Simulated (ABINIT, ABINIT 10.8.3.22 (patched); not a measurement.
**How slowly RPA converges: BN (P6_3mc)**

How does the RPA correlation energy of BN (P6_3mc) approach its basis limit?

Main program and level: ABINIT 10.8.3.22 (patched build); PBEsol and many-body steps on it, plane waves.

The database entry behind the starting cell has ideal inner coordinates that were not refined, so it need not match the best structure at ambient conditions.

## Step 1: Starting point

It takes space group P6_3mc (No. 186, hexagonal). Conventional cell: a = 2.536 Å, b = 2.536 Å, c = 4.199 Å, α = 90.00°, β = 90.00°, γ = 120.00°. B has 4 N at 1.56 to 1.57 Å nearest. N has 4 B at 1.56 to 1.57 Å nearest. Farther neighbours and most contacts between anions are not listed.

The cell and positions come from the Crystallography Open Database and are kept as given unless a step says otherwise. This is not the form that BN usually takes at ambient conditions.

## Step 2: Empty states on the mesh, 3×3×2 mesh, 83 bands

This step: ABINIT 10.8.3.22 (patched build); DFT, PBEsol, plane waves, norm-conserving pseudopotentials.

The sums over transitions need many empty states on a uniform mesh; this step solves for them.

Input file run.abi:

```
acell 3*1.0 Angstrom
rprim 
  2.536000000002 -0.000000000000 0.000000000000
  -1.268000000000 2.196240423999 0.000000000000
  0.000000000000 0.000000000000 4.199000000000
ntypat 2
znucl 5 7
natom 4
typat 1 1 2 2
xred 
  0.666666666667 0.333333333333 0.000000000000
  0.333333333333 0.666666666667 0.500000000000
  0.666666666667 0.333333333333 0.375000000000
  0.333333333333 0.666666666667 0.875000000000
pp_dirpath "pseudos"
pseudos "B.upf, N.upf"
ecut 36
ngkpt 3 3 2
nshiftk 1
shiftk 0 0 0
kptopt 1
chksymbreak 0
iscf -2
irdden 1
istwfk *1
nband 83
nbdbuf 6
tolwfr 1e-09
nstep 60
prtvol 0
indata_prefix "in"
outdata_prefix "out"
tmpdata_prefix "tmp"
```

Launch:

```
> abinit run.abi > log
```

Numbers of over 12 decimals in the logs are rounded to 6 here.

The program printed:

```text
.Version 10.8.3.22 of ABINIT. v10.8.2 released Aug 2026.

 Symmetries : space group P6_3 m c (#186); Bravais hP (primitive hexag.)
[... echo of the input left out ...]
== DATASET  1 ==================================================================
-   mpi_nproc: 1, omp_nthreads: -1 (-1 if OMP is not activated)

--- !DatasetInfo
iteration_state: {dtset: 1, }
dimensions: {natom: 4, nkpt: 6, mband: 83, nsppol: 1, nspinor: 1, nspden: 1, mpw: 1677, }
cutoff_energies: {ecut:  36.0, pawecutdg:  -1.0, }
electrons: {nelect:   1.60000000E+01, charge:   0.00000000E+00, occopt:   1.00000000E+00, tsmear:   1.00000000E-02, }

 Real(R)+Recip(G) space primitive vectors, cartesian coordinates (Bohr,Bohr^-1):
 R(1)=  4.7923455  0.0000000  0.0000000  G(1)=  0.2086661  0.1204734  0.0000000
 R(2)= -2.3961727  4.1502929  0.0000000  G(2)=  0.0000000  0.2409468  0.0000000
 R(3)=  0.0000000  0.0000000  7.9349600  G(3)=  0.0000000  0.0000000  0.1260246
 Unit cell volume ucvol=  1.5782348E+02 bohr^3
 Angles (23,13,12)=  9.00000000E+01  9.00000000E+01  1.20000000E+02 degrees

 getcut: wavevector=  0.0000  0.0000  0.0000  ngfft=  27  27  45
         ecut(hartree)=     36.000   => boxcut(ratio)=   2.01065

--- Pseudopotential description ------------------------------------------------
- B Generated using ONCVPSP code by D. R. Hamann
-  5.00000   3.00000  180301                  znucl, zion, pspdat
12 -116133 1 -1 1534                          pspcod,pspxc,lmax,lloc,mmax
     nproj     2     2
  pspatm : epsatm=    3.20154509
         --- l  ekb(1:nproj) -->
             0    8.466603    1.247630
             1   -3.609180   -0.822621
 pspatm: atomic psp has been read  and splines computed

- N Generated using ONCVPSP code by D. R. Hamann
-  7.00000   5.00000  180301                  znucl, zion, pspdat
12 -116133 1 -1 1058                          pspcod,pspxc,lmax,lloc,mmax
     nproj     2     2
  pspatm : epsatm=    5.26508482
         --- l  ekb(1:nproj) -->
             0    7.464189    0.625868
[...]
pspatm: atomic psp has been read  and splines computed

--------------------------------------------------------------------------------

================================================================================
 prteigrs : about to open file out_EIG
 Non-SCF case, kpt    1 (  0.00000  0.00000  0.00000), residuals and eigenvalues=
  5.45E-10  8.07E-10  2.82E-10  6.60E-11  9.00E-10  4.02E-11  2.46E-11  5.89E-11
  1.96E-11  3.17E-10  1.57E-11  4.11E-10  1.06E-11  2.87E-11  6.48E-10  2.55E-11
  8.54E-10  1.60E-11  5.05E-10  1.14E-11  5.44E-10  2.25E-10  6.04E-10  1.75E-11
[...]
-4.4125E-01 -2.8497E-01 -9.4657E-02  2.3440E-01  2.3440E-01  3.0390E-01
  3.1318E-01  3.1318E-01  6.2356E-01  6.2356E-01  6.2966E-01  6.6947E-01
  7.1368E-01  7.5417E-01  7.5417E-01  9.0747E-01  1.1063E+00  1.1111E+00
[...]
3.6751E+00  3.6751E+00  3.7300E+00  3.8928E+00  3.8928E+00  3.9996E+00
  3.9996E+00  4.0339E+00  4.1382E+00  4.1382E+00  4.2264E+00  4.2336E+00
  4.2336E+00  4.2513E+00  4.3248E+00  4.3254E+00  4.3489E+00
 prteigrs : prtvol=0 or 1, do not print more k-points.

--- !ResultsGS
iteration_state: {dtset: 1, }
comment   : Summary of ground state results
lattice_vectors:
- [  4.7923455,  -0.0000000,   0.0000000, ]
- [ -2.3961727,   4.1502929,   0.0000000, ]
- [  0.0000000,   0.0000000,   7.9349600, ]
lattice_lengths: [   4.79235,    4.79235,    7.93496, ]
lattice_angles: [ 90.000,  90.000, 120.000, ] # degrees, (23, 13, 12)
lattice_volume:   1.5782348E+02
convergence: {deltae:  0.000E+00, res2:  0.000E+00, residm:  9.811E-10, diffor:  0.000E+00, }
etotal    :  -2.67412940E+01
entropy   :   0.00000000E+00
fermie    :   3.13182380E-01
cartesian_stress_tensor: null
pressure_GPa: null
xred      :
- [  6.6667E-01,   3.3333E-01,  -1.9429E-16,  B]
- [  3.3333E-01,   6.6667E-01,   5.0000E-01,  B]
- [  6.6667E-01,   3.3333E-01,   3.7500E-01,  N]
- [  3.3333E-01,   6.6667E-01,   8.7500E-01,  N]
cartesian_forces: null
force_length_stats: {min: null, max: null, mean: null, }

 Integrated electronic density in atomic spheres:
 ------------------------------------------------
 Atom  Sphere_radius  Integrated_density
[...]
================================================================================

 ----iterations are completed or convergence reached----

 Mean square residual over all n,k,spin=   38.163E-11; max=  98.108E-11
 reduced coordinates (array xred) for    4 atoms
[...]
0.333333333333      0.666666666667      0.875000000000

 cartesian coordinates (angstrom) at end:
    1      1.268000     0.732080    -0.000000
    2      6.7e-13     1.464160     2.099500
    3      1.268000     0.732080     1.574625
    4      6.7e-13     1.464160     3.674125
 length scales=  1.889726125908  1.889726125908  1.889726125908 bohr
              =  1.000000000000  1.000000000000  1.000000000000 angstroms
 prteigrs : about to open file out_EIG
 Eigenvalues (hartree) for nkpt=   6  k points:
 kpt#   1, nband= 83, wtk=  0.05556, kpt=  0.0000  0.0000  0.0000 (reduced coord)
[...]
3.66333    3.66333    3.67515    3.67515    3.73003    3.89283    3.89283    3.99956
   3.99956    4.03391    4.13822    4.13822    4.22641    4.23357    4.23357    4.25132
   4.32476    4.32543    4.34894
 prteigrs : prtvol=0 or 1, do not print more k-points.

== END DATASET(S) ==============================================================
================================================================================

 -outvars: echo values of variables after computation  --------
            nband          83
             nkpt           6
          spgroup         186
 [... the other variables as echoed above ...]

 Calculation completed.
```

The job ended after 16 s (1 MPI rank of Arm Neoverse V2, shared host; peak memory 0.07 GiB).

Numbers from this step:

```yaml
gap: 5.041 eV
k_of_the_valence_top: 0, 0, 0
k_of_the_conduction_bottom: 0.3333, 0.3333, 0
least_direct_gap: 8.446 eV
k_points_computed: 6
lowest_point_of_the_top_converged_band_above_the_valence_top: 103.7695 eV
```

On this mesh the gap is 5.041 eV.

The density comes from a self-consistent run that is not shown.

## Step 3: RPA energy: 3×3×2 mesh, 19 bands, screening to 43.5 eV

The RPA dielectric matrix is built and inverted for each q.

This step: RPA screening on PBEsol, plane waves, norm-conserving pseudopotentials.

Changes to run.abi since step 2:

```diff
@@ -22,10 +22,15 @@
 chksymbreak 0
-iscf -2
-irdden 1
 istwfk *1
-nband 83
-nbdbuf 6
-tolwfr 1e-09
-nstep 60
-prtvol 0
+occopt 1
+irdwfk 1
+optdriver 3
+nband 19
+ecuteps 1.6
+inclvkb 2
+awtr 1
+symchi 1
+gwcalctyp 1
+nfreqre 0
+nfreqim 8
+gwrpacorr 1
 indata_prefix "in"
```

Launch:

```
> abinit run.abi > log
```

The program printed:

```text
.Version 10.8.3.22 of ABINIT. v10.8.2 released Aug 2026.

 Symmetries : space group P6_3 m c (#186); Bravais hP (primitive hexag.)
[... echo of the input left out ...]
== DATASET  1 ==================================================================
-   mpi_nproc: 1, omp_nthreads: -1 (-1 if OMP is not activated)

--- !DatasetInfo
iteration_state: {dtset: 1, }
dimensions: {natom: 4, nkpt: 6, mband: 19, nsppol: 1, nspinor: 1, nspden: 1, mpw: 1677, }
cutoff_energies: {ecut:  36.0, pawecutdg:  -1.0, }
electrons: {nelect:   1.60000000E+01, charge:   0.00000000E+00, occopt:   1.00000000E+00, tsmear:   1.00000000E-02, }

 SCREENING: Calculation of the susceptibility and dielectric matrices

 Based on a program developped by R.W. Godby, V. Olevano, G. Onida, and L. Reining.
 Incorporated in ABINIT by V. Olevano, G.-M. Rignanese, and M. Torrent.
.Using double precision arithmetic ; gwpc =  8

[... cell and pseudopotentials left out ...]
--------------------------------------------------------------------------------

 ==== K-mesh for the wavefunctions ====
 Number of points in the irreducible wedge :     6
[... list of points left out ...]
 Together with 12 symmetry operations and time-reversal symmetry
 yields    18 points in the full Brillouin Zone.

 ==== Q-mesh for the screening function ====
 Number of points in the irreducible wedge :     6
[... list of points left out ...]
 Together with 12 symmetry operations and time-reversal symmetry
 yields    18 points in the full Brillouin Zone.

 setmesh: FFT mesh size selected  =    18x   18x   30
          total number of points  =         9720

 vcoul_init : cutoff-mode = AUXILIARY_FUNCTION
 q-points for optical limit:   1
     1)      0.000010    0.000020    0.000030

- screening: taking advantage of time-reversal symmetry
- Maximum band index for partially occupied states nbvw = 8
- Remaining bands to be divided among processors   nbcw = 11
- Number of bands treated by each node ~11

 Number of electrons calculated from density =   16.0000; Expected =   16.0000
 average of density, n =  0.101379
 r_s =    1.3304
 omega_plasma =   30.7135 [eV]

 calculating chi0 at frequencies [eV] :
  1    0.000000E+00    0.000000E+00
  2    0.000000E+00    1.343289E+03
  3    0.000000E+00    2.404413E+02
[...]
8    0.000000E+00    3.079585E+00
  9    0.000000E+00    5.512287E-01

--------------------------------------------------------------------------------
  q-point number  1        q = ( 0.000000, 0.000000, 0.000000) [r.l.u.]
--------------------------------------------------------------------------------
[... chi0 elements left out ...]
  [... further frequencies ...]

 For q-point:  0.000010 0.000020 0.000030
  dielectric constant =   5.2487
  dielectric constant without local fields =   5.4098

  Average fulfillment of the sum rule on Im[epsilon] for q-point    1 :     32.21  [%]
[... wings left out ...]
  q-point number  2        q = ( 0.333333, 0.000000, 0.000000) [r.l.u.]
--------------------------------------------------------------------------------
[... chi0 elements left out ...]
  [... further frequencies ...]

  Average fulfillment of the sum rule on Im[epsilon] for q-point    2 :     44.35  [%]

 [... 4 further q-points ...]
```

It took 2 s on 1 MPI rank; peak memory 0.08 GiB.

Numbers from this step:

- ε∞ with local fields, on this mesh, along the program's q direction: 5.249
- the same without local fields: 5.410
- plasma frequency: 30.71 eV
- plane waves in the screening matrix: 23
- RPA correlation energy: -7.604 eV

Local fields lower ε∞ by 3 %. On a Γ-centred mesh this coarse the value itself is usually too large, while a short band sum pulls it down.

## Step 4: RPA energy: 3×3×2 mesh, 32 bands, screening to 70.7 eV

Changes to run.abi since step 3:

```diff
@@ -26,4 +26,4 @@
 optdriver 3
-nband 19
-ecuteps 1.6
+nband 32
+ecuteps 2.6
 inclvkb 2
```

Launch:

```
> abinit run.abi > log
```

The program printed:

```text
.Version 10.8.3.22 of ABINIT. v10.8.2 released Aug 2026.

 Symmetries : space group P6_3 m c (#186); Bravais hP (primitive hexag.)
[... echo of the input left out ...]
== DATASET  1 ==================================================================
-   mpi_nproc: 1, omp_nthreads: -1 (-1 if OMP is not activated)

--- !DatasetInfo
iteration_state: {dtset: 1, }
dimensions: {natom: 4, nkpt: 6, mband: 32, nsppol: 1, nspinor: 1, nspden: 1, mpw: 1677, }
cutoff_energies: {ecut:  36.0, pawecutdg:  -1.0, }
electrons: {nelect:   1.60000000E+01, charge:   0.00000000E+00, occopt:   1.00000000E+00, tsmear:   1.00000000E-02, }

 SCREENING: Calculation of the susceptibility and dielectric matrices

 Based on a program developped by R.W. Godby, V. Olevano, G. Onida, and L. Reining.
 Incorporated in ABINIT by V. Olevano, G.-M. Rignanese, and M. Torrent.
.Using double precision arithmetic ; gwpc =  8

[... cell and pseudopotentials left out ...]
--------------------------------------------------------------------------------

 ==== K-mesh for the wavefunctions ====
 Number of points in the irreducible wedge :     6
[...]
- Number of bands treated by each node ~24

 Number of electrons calculated from density =   16.0000; Expected =   16.0000
 average of density, n =  0.101379
 r_s =    1.3304
 omega_plasma =   30.7135 [eV]

 calculating chi0 at frequencies [eV] :
  1    0.000000E+00    0.000000E+00
  2    0.000000E+00    1.343289E+03
  3    0.000000E+00    2.404413E+02
[...]
8    0.000000E+00    3.079585E+00
  9    0.000000E+00    5.512287E-01

--------------------------------------------------------------------------------
  q-point number  1        q = ( 0.000000, 0.000000, 0.000000) [r.l.u.]
--------------------------------------------------------------------------------
[... chi0 elements left out ...]
  [... further frequencies ...]

 For q-point:  0.000010 0.000020 0.000030
  dielectric constant =   5.2954
  dielectric constant without local fields =   5.5048

  Average fulfillment of the sum rule on Im[epsilon] for q-point    1 :     53.81  [%]
[... wings left out ...]
  q-point number  2        q = ( 0.333333, 0.000000, 0.000000) [r.l.u.]
--------------------------------------------------------------------------------
[... chi0 elements left out ...]
  [... further frequencies ...]

  Average fulfillment of the sum rule on Im[epsilon] for q-point    2 :     65.78  [%]

 [... 4 further q-points ...]
```

Elapsed: 2.9 s, on 1 MPI rank; peak memory 0.08 GiB.

This step gave:

| Property | Result |
| --- | --- |
| ε∞ with local fields, on this mesh, along the program's q direction | 5.295 |
| the same without local fields | 5.505 |
| plasma frequency | 30.71 eV |
| plane waves in the screening matrix | 35 |
| RPA correlation energy | -12.76 eV |

## Step 5: RPA energy: 3×3×2 mesh, 53 bands, screening to 108.8 eV

Changes to run.abi since step 4:

```diff
@@ -26,4 +26,4 @@
 optdriver 3
-nband 32
-ecuteps 2.6
+nband 53
+ecuteps 4
 inclvkb 2
```

Launch:

```
> abinit run.abi > log
```

The program printed:

```text
.Version 10.8.3.22 of ABINIT. v10.8.2 released Aug 2026.

 Symmetries : space group P6_3 m c (#186); Bravais hP (primitive hexag.)
[... echo of the input left out ...]
== DATASET  1 ==================================================================
-   mpi_nproc: 1, omp_nthreads: -1 (-1 if OMP is not activated)

--- !DatasetInfo
iteration_state: {dtset: 1, }
dimensions: {natom: 4, nkpt: 6, mband: 53, nsppol: 1, nspinor: 1, nspden: 1, mpw: 1677, }
cutoff_energies: {ecut:  36.0, pawecutdg:  -1.0, }
[...]
[... chi0 elements left out ...]
  [... further frequencies ...]

 For q-point:  0.000010 0.000020 0.000030
  dielectric constant =   5.2152
  dielectric constant without local fields =   5.5177

  Average fulfillment of the sum rule on Im[epsilon] for q-point    1 :     71.29  [%]
[... wings left out ...]
  q-point number  2        q = ( 0.333333, 0.000000, 0.000000) [r.l.u.]
--------------------------------------------------------------------------------
[... chi0 elements left out ...]
  [... further frequencies ...]

  Average fulfillment of the sum rule on Im[epsilon] for q-point    2 :     79.08  [%]

 [... 4 further q-points ...]
```

Run time: 4 s. Hardware: 1 MPI rank; peak memory 0.09 GiB.

Numbers from this step:

```yaml
eps_infinity_with_local_fields_on_this_mesh_along_the_program_s_q_direction: 5.215
the_same_without_local_fields: 5.518
plasma_frequency: 30.71 eV
plane_waves_in_the_screening_matrix: 67
rpa_correlation_energy: -17.36 eV
```

## Step 6: RPA energy: 3×3×2 mesh, 77 bands, screening to 144.2 eV

Changes to run.abi since step 5:

```diff
@@ -26,4 +26,4 @@
 optdriver 3
-nband 53
-ecuteps 4
+nband 77
+ecuteps 5.3
 inclvkb 2
```

Launch:

```
> abinit run.abi > log
```

The program printed:

```text
.Version 10.8.3.22 of ABINIT. v10.8.2 released Aug 2026.

 Symmetries : space group P6_3 m c (#186); Bravais hP (primitive hexag.)
[... echo of the input left out ...]
== DATASET  1 ==================================================================
-   mpi_nproc: 1, omp_nthreads: -1 (-1 if OMP is not activated)

--- !DatasetInfo
iteration_state: {dtset: 1, }
dimensions: {natom: 4, nkpt: 6, mband: 77, nsppol: 1, nspinor: 1, nspden: 1, mpw: 1677, }
cutoff_energies: {ecut:  36.0, pawecutdg:  -1.0, }
[...]
[... chi0 elements left out ...]
  [... further frequencies ...]

 For q-point:  0.000010 0.000020 0.000030
  dielectric constant =   5.1343
  dielectric constant without local fields =   5.5216

  Average fulfillment of the sum rule on Im[epsilon] for q-point    1 :     81.46  [%]
[... wings left out ...]
  q-point number  2        q = ( 0.333333, 0.000000, 0.000000) [r.l.u.]
--------------------------------------------------------------------------------
[... chi0 elements left out ...]
  [... further frequencies ...]

  Average fulfillment of the sum rule on Im[epsilon] for q-point    2 :     86.10  [%]

 [... 4 further q-points ...]
```

Run time: 6.8 s. Hardware: 1 MPI rank; peak memory 0.11 GiB.

This step gave:

```
ε∞ with local fields, on this mesh, along the program's q direction : 5.134
the same without local fields                                       : 5.522
plasma frequency                                                    : 30.71 eV
plane waves in the screening matrix                                 : 99
RPA correlation energy                                              : -20.29 eV
```

## Step 7: RPA energy: 3×3×2 mesh, 32 bands, screening to 136.1 eV, 4 frequencies

Changes to run.abi since step 6:

```diff
@@ -26,4 +26,4 @@
 optdriver 3
-nband 77
-ecuteps 5.3
+nband 32
+ecuteps 5
 inclvkb 2
@@ -33,3 +33,3 @@
 nfreqre 0
-nfreqim 8
+nfreqim 4
 gwrpacorr 1
```

Launch:

```
> abinit run.abi > log
```

The program printed:

```text
.Version 10.8.3.22 of ABINIT. v10.8.2 released Aug 2026.

 Symmetries : space group P6_3 m c (#186); Bravais hP (primitive hexag.)
[... echo of the input left out ...]
== DATASET  1 ==================================================================
-   mpi_nproc: 1, omp_nthreads: -1 (-1 if OMP is not activated)

--- !DatasetInfo
iteration_state: {dtset: 1, }
dimensions: {natom: 4, nkpt: 6, mband: 32, nsppol: 1, nspinor: 1, nspden: 1, mpw: 1677, }
cutoff_energies: {ecut:  36.0, pawecutdg:  -1.0, }
[...]
[... chi0 elements left out ...]
  [... further frequencies ...]

 For q-point:  0.000010 0.000020 0.000030
  dielectric constant =   5.1273
  dielectric constant without local fields =   5.5048

  Average fulfillment of the sum rule on Im[epsilon] for q-point    1 :     50.21  [%]
[... wings left out ...]
  q-point number  2        q = ( 0.333333, 0.000000, 0.000000) [r.l.u.]
--------------------------------------------------------------------------------
[... chi0 elements left out ...]
  [... further frequencies ...]

  Average fulfillment of the sum rule on Im[epsilon] for q-point    2 :     62.59  [%]

 [... 4 further q-points ...]
```

Run time: 2.8 s. Hardware: 1 MPI rank; peak memory 0.08 GiB.

Numbers from this step:

* ε∞ with local fields, on this mesh, along the program's q direction: 5.127
* the same without local fields: 5.505
* plasma frequency: 30.71 eV
* plane waves in the screening matrix: 97
* RPA correlation energy: -14.56 eV

## Step 8: The rungs together

Times are wall times on 1 MPI rank of Arm Neoverse V2, shared host, good to a factor of about two.

```tsv
bands	cutoff (eV)	plane waves	frequencies	E_c (eV/atom)	time
19	43.5	23	8	-1.901	2 s
32	70.7	35	8	-3.190	2.9 s
53	108.8	67	8	-4.341	4 s
77	144.2	99	8	-5.073	6.8 s
32	136.1	97	4	-3.639	2.8 s
```

## Step 9: Results

* 3×3×2 mesh, 19 bands, screening to 43.5 eV: -1.901 eV/atom
* 3×3×2 mesh, 32 bands, screening to 70.7 eV: -3.190 eV/atom
* 3×3×2 mesh, 53 bands, screening to 108.8 eV: -4.341 eV/atom
* 3×3×2 mesh, 77 bands, screening to 144.2 eV: -5.073 eV/atom
* limit by the two highest rungs: -6.47 eV/atom

What this shows: Rows off the diagonal of bands and cutoff are checks and stay out of the ladder. The energy is still falling: −0.732 eV/atom over the last rung. A line in cutoff^(−3/2) puts the limit near -6.47 eV/atom, 27 % beyond the top rung; the pair below gives -5.61, so the estimate is rough. The value holds the valence electrons of these pseudopotentials alone, on one mesh; differences between structures converge far faster than the total.

[Paths, hosts, dates, memory and timing lines, banners, echoed tables and standing remarks are left out of the program output.]

[Logs are printed without paths, hosts, clocks, repeated set-up lines and the standing remarks that a program may print on its own settings, such as how far it seeks lower states.]

[Runs of the session that timed out or met a known fault of the program may be left out.]

[Hosts, paths, dates, database ids (printed as entryN), source tags and the programs' standing remarks are cut or masked in the printed files.]

[G0W0 gaps are taken among the corrected bands and points alone; a level outside them can change the order at an edge.]

[Where the unnamed code stands beside ABINIT at settings called matched, ABINIT's density can come from a denser mesh and the files from another edition; pairs whose starting gaps differed by over 0.03 eV were left out, so agreement reads better than it is.]
